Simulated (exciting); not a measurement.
The Ca L₂,₃ edge of atom 1 in Ca2NF, space group R-3m, with 3 N at 2.40 Å and 3 F at 2.63 Å (distorted octahedral, site symmetry 3m), was computed at 4 levels: exchange and screened direct term (singlet BSE), exchange term alone (RPA), independent particles and screened direct term alone. Common settings: exciting, all-electron LAPW+lo, LDA, spinor conduction states, 2×2×2 shifted k points, 30 conduction spinor bands, |G+q| up to 4.5 bohr⁻¹ (4.3 in the exchange term), full RPA screening with nempty = 58, Lorentzian half width 0.25 eV.

Energy from the Kohn–Sham onset, core level to the lowest empty state found on the meshes used; all runs on one relative scale:

| E (eV) | run 1 | run 2 | run 3 | run 4 |
| --- | --- | --- | --- | --- |
| -5.00 | 0.03 | 0.00 | 0.02 | 0.00 |
| -4.75 | 0.04 | 0.00 | 0.02 | 0.00 |
| -4.50 | 0.05 | 0.00 | 0.02 | 0.00 |
| -4.25 | 0.06 | 0.00 | 0.02 | 0.00 |
| -4.00 | 0.08 | 0.00 | 0.03 | 0.00 |
| -3.75 | 0.10 | 0.00 | 0.04 | 0.00 |
| -3.50 | 0.15 | 0.00 | 0.05 | 0.00 |
| -3.25 | 0.26 | 0.00 | 0.06 | 0.00 |
| -3.00 | 0.51 | 0.00 | 0.09 | 0.00 |
| -2.75 | 1.21 | 0.00 | 0.16 | 0.00 |
| -2.50 | 1.78 | 0.00 | 0.31 | 0.01 |
| -2.25 | 1.38 | 0.00 | 0.52 | 0.01 |
| -2.00 | 1.06 | 0.00 | 0.55 | 0.01 |
| -1.75 | 1.29 | 0.00 | 0.55 | 0.01 |
| -1.50 | 0.90 | 0.01 | 0.97 | 0.01 |
| -1.25 | 0.41 | 0.01 | 1.70 | 0.01 |
| -1.00 | 0.22 | 0.01 | 0.96 | 0.01 |
| -0.75 | 0.15 | 0.01 | 0.41 | 0.01 |
| -0.50 | 0.13 | 0.01 | 0.23 | 0.01 |
| -0.25 | 0.13 | 0.01 | 0.18 | 0.01 |
| 0.00 | 0.14 | 0.01 | 0.15 | 0.02 |
| 0.25 | 0.19 | 0.01 | 0.17 | 0.02 |
| 0.50 | 0.26 | 0.02 | 0.21 | 0.03 |
| 0.75 | 0.32 | 0.03 | 0.22 | 0.04 |
| 1.00 | 0.52 | 0.04 | 0.28 | 0.08 |
| 1.25 | 0.80 | 0.06 | 0.49 | 0.11 |
| 1.50 | 0.62 | 0.06 | 0.74 | 0.11 |
| 1.75 | 0.52 | 0.06 | 0.63 | 0.10 |
| 2.00 | 0.66 | 0.07 | 0.77 | 0.12 |
| 2.25 | 0.43 | 0.09 | 1.31 | 0.18 |
| 2.50 | 0.22 | 0.10 | 0.98 | 0.19 |
| 2.75 | 0.14 | 0.10 | 0.50 | 0.18 |
| 3.00 | 0.11 | 0.09 | 0.33 | 0.18 |
| 3.25 | 0.10 | 0.10 | 0.23 | 0.20 |
| 3.50 | 0.09 | 0.12 | 0.19 | 0.26 |
| 3.75 | 0.09 | 0.14 | 0.18 | 0.30 |
| 4.00 | 0.10 | 0.16 | 0.18 | 0.35 |
| 4.25 | 0.10 | 0.17 | 0.19 | 0.39 |
| 4.50 | 0.09 | 0.20 | 0.16 | 0.48 |
| 4.75 | 0.08 | 0.24 | 0.14 | 0.57 |
| 5.00 | 0.08 | 0.28 | 0.13 | 0.60 |
| 5.25 | 0.07 | 0.27 | 0.12 | 0.59 |
| 5.50 | 0.07 | 0.31 | 0.12 | 0.72 |
| 5.75 | 0.07 | 0.41 | 0.11 | 0.83 |
| 6.00 | 0.06 | 0.53 | 0.09 | 0.79 |
| 6.25 | 0.06 | 0.54 | 0.09 | 0.63 |
| 6.50 | 0.06 | 0.55 | 0.08 | 0.62 |
| 6.75 | 0.05 | 0.63 | 0.08 | 0.55 |
| 7.00 | 0.05 | 0.60 | 0.07 | 0.42 |
| 7.25 | 0.05 | 0.48 | 0.07 | 0.36 |
| 7.50 | 0.05 | 0.43 | 0.07 | 0.34 |
| 7.75 | 0.05 | 0.40 | 0.07 | 0.34 |
| 8.00 | 0.04 | 0.38 | 0.07 | 0.33 |
| 8.25 | 0.04 | 0.39 | 0.06 | 0.36 |
| 8.50 | 0.04 | 0.42 | 0.05 | 0.38 |
| 8.75 | 0.04 | 0.42 | 0.05 | 0.38 |
| 9.00 | 0.04 | 0.41 | 0.05 | 0.38 |
| 9.25 | 0.03 | 0.46 | 0.05 | 0.42 |
| 9.50 | 0.04 | 0.53 | 0.05 | 0.44 |
| 9.75 | 0.05 | 0.60 | 0.06 | 0.41 |
| 10.00 | 0.04 | 0.59 | 0.06 | 0.37 |
| 10.25 | 0.04 | 0.61 | 0.05 | 0.34 |
| 10.50 | 0.04 | 0.58 | 0.05 | 0.29 |

Q: Which run is which, and why?

Run 1: screened direct term alone; highest local maximum in the window at -2.5 eV. Run 2: exchange term alone (RPA); highest local maximum in the window at 6.8 eV. Run 3: exchange and screened direct term (singlet BSE); highest local maximum in the window at -1.2 eV. Run 4: independent particles; highest local maximum in the window at 5.8 eV. The attractive direct term pulls weight down: the curves pass 0.26 at -3.2, 4.8, -2.5 and 3.5 eV in the order of the runs. Exchange is repulsive: the centre of weight of the curve lies at 1.1 eV with it and at -0.3 eV without it. In the runs without the direct term the fine structure is partly noise of the 8-point mesh. Exchange alone moves the bare spectrum by 43 % r.m.s., towards higher energy.

Wall times in the study that this comes from, which may hold more runs than are used here (exciting, LDA, LAPW, spin-orbit, Ca2NF, 4 atoms), on shared hosts:

| run | k-mesh | empty bands | hardware | runs | wall time |
| --- | --- | --- | --- | --- | --- |
| SCF | 4×4×4 | – | 8 MPI ranks of Arm Neoverse V1 | 2 | 60 to 66 s each |
| core-level BSE | 2×2×2 | 30 | 8 MPI ranks of Arm Neoverse V1 | 1 | 29 min |
| independent-particle core spectrum, from stored matrix elements | 2×2×2 | 30 | 8 threads of Arm Neoverse V1 | 1 | 1.5 s |
| core-level BSE without the direct term, from stored matrix elements | 2×2×2 | 30 | 8 threads of Arm Neoverse V1 | 1 | 3 s |
| core-level BSE without exchange, from stored matrix elements | 2×2×2 | 30 | 8 threads of Arm Neoverse V1 | 1 | 3 s |

Each time is that of one step. Some steps read the files of earlier runs, which need not all be listed here.

[Hosts, paths, dates, database ids (printed as entryN), source tags and the programs' standing remarks are cut or masked in the printed files.]
